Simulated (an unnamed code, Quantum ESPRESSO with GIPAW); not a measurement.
# Assigning the 17O lines of Al2O3

The values are calculated: DFT, PBEsol, plane-wave PAW (pslibrary 1.0.0 recipes), scalar-relativistic, GIPAW shieldings (Quantum ESPRESSO with GIPAW, a patched development version); field gradients by the unnamed code. Shieldings are without the macroscopic shape term, which is common to all sites.

```
CELL_PARAMETERS angstrom
4.43348 -2.86990 0.00000
4.43348 2.86990 0.00000
-2.18855 0.00000 4.65786
ATOMIC_POSITIONS crystal
Al 0.74361 0.92647 0.42071
Al 0.25639 0.07353 0.57929
Al 0.92647 0.74361 0.92071
Al 0.07353 0.25639 0.07929
O 0.39342 0.17573 0.35097
O 0.95758 0.04242 0.25000
O 0.82427 0.60658 0.14903
O 0.60658 0.82427 0.64903
O 0.04242 0.95758 0.75000
O 0.17573 0.39342 0.85097
```

The cell is a computed entry of the Materials Project; it need not be the form that is stable at ambient conditions. The coordinates shown are those after relaxation (atoms relaxed).

The O sites:

| site | atom no. | atoms in cell | site symmetry | surroundings | bonds (Å) |
| --- | --- | --- | --- | --- | --- |
| O(1) | 5 | 4 | 1 | bound to Al3 | 1.77 to 1.89 |
| O(2) | 6 | 2 | 2 | bound to Al4 | 1.87 to 2.02 |

The lines, in order of position:

| line | σ_iso (ppm) | relative area | span (ppm) | skew | \|C_Q\| (MHz) | η_Q |
| --- | --- | --- | --- | --- | --- | --- |
| A | 189.3 | 2 | 43.6 | -0.12 | 2.49 | 0.93 |
| B | 158.1 | 1 | 47.9 | 0.89 | 1.84 | 0.51 |

Simulated spectrum: 17O fast MAS, 7.05 T (40.7 MHz), central transition to second order, lines broadened by 1.5 ppm; the axis counts ppm from the isotropic position of the most shielded site, as −Δσ; rigid lattice, with dipolar and J couplings and satellite transitions left out.

offset (ppm), intensity and a bar:
```
     39.9       0.00 
     36.4       0.00 
     32.9       0.01 
     29.3       0.27 ########
     26.1       0.38 ###########
     22.6       0.56 #################
     21.2       0.70 #####################
     19.0       0.55 ################
     15.8       0.56 #################
     13.9       0.73 ######################
     12.3       0.40 ############
      8.7       0.25 ########
      5.5       0.13 ####
      2.0       0.07 ##
     -1.6       0.25 #######
     -5.1       0.26 ########
     -8.3       0.28 ########
    -11.9       0.31 #########
    -15.4       0.34 ##########
    -18.7       0.38 ############
    -22.2       0.45 ##############
    -25.7       0.57 #################
    -29.0       0.86 ##########################
    -31.7       1.00 ##############################
    -32.5       0.94 ############################
    -36.0       0.49 ###############
    -39.5       0.27 ########
    -42.8       0.23 #######
    -46.3       0.21 ######
    -49.8       0.19 ######
    -53.1       0.18 #####
    -56.6       0.17 #####
    -60.1       0.15 #####
    -63.4       0.06 ##
    -66.9       0.00 
    -70.4       0.00 
    -73.7       0.00
```

Most prominent maxima (ppm: height): 21.2: 0.70, 13.9: 0.73, -31.7: 1.00.

**Question.** Which site gives which line?

By the calculation: A is O(1) (bound to Al3); B is O(2) (bound to Al4). The areas settle A and B, whose multiplicities are unique.

Measured cost (Al2O3, 10 atoms), on shared hosts:

| program | run | level | k-mesh | cutoff | hardware | runs | wall time |
| --- | --- | --- | --- | --- | --- | --- | --- |
| unnamed code | SCF and fields at the nuclei | PBEsol | 4×4×4 | 420 eV | 4 threads of Arm Neoverse V1 | 1 | 1.9 s |

Each time is that of one step. Some steps read the files of earlier runs, which need not all be listed here.

[Banner, clock, file and message-heading lines were taken out of the pw.x and gipaw.x logs.]

[Logs are printed without paths, hosts, clocks, repeated set-up lines and the standing remarks that a program may print on its own settings, such as how far it seeks lower states.]

[Hosts, paths, dates, database ids (printed as entryN), source tags and the programs' standing remarks are cut or masked in the printed files.]

[This study's Quantum ESPRESSO runs used a patched development version (8.0dev).]
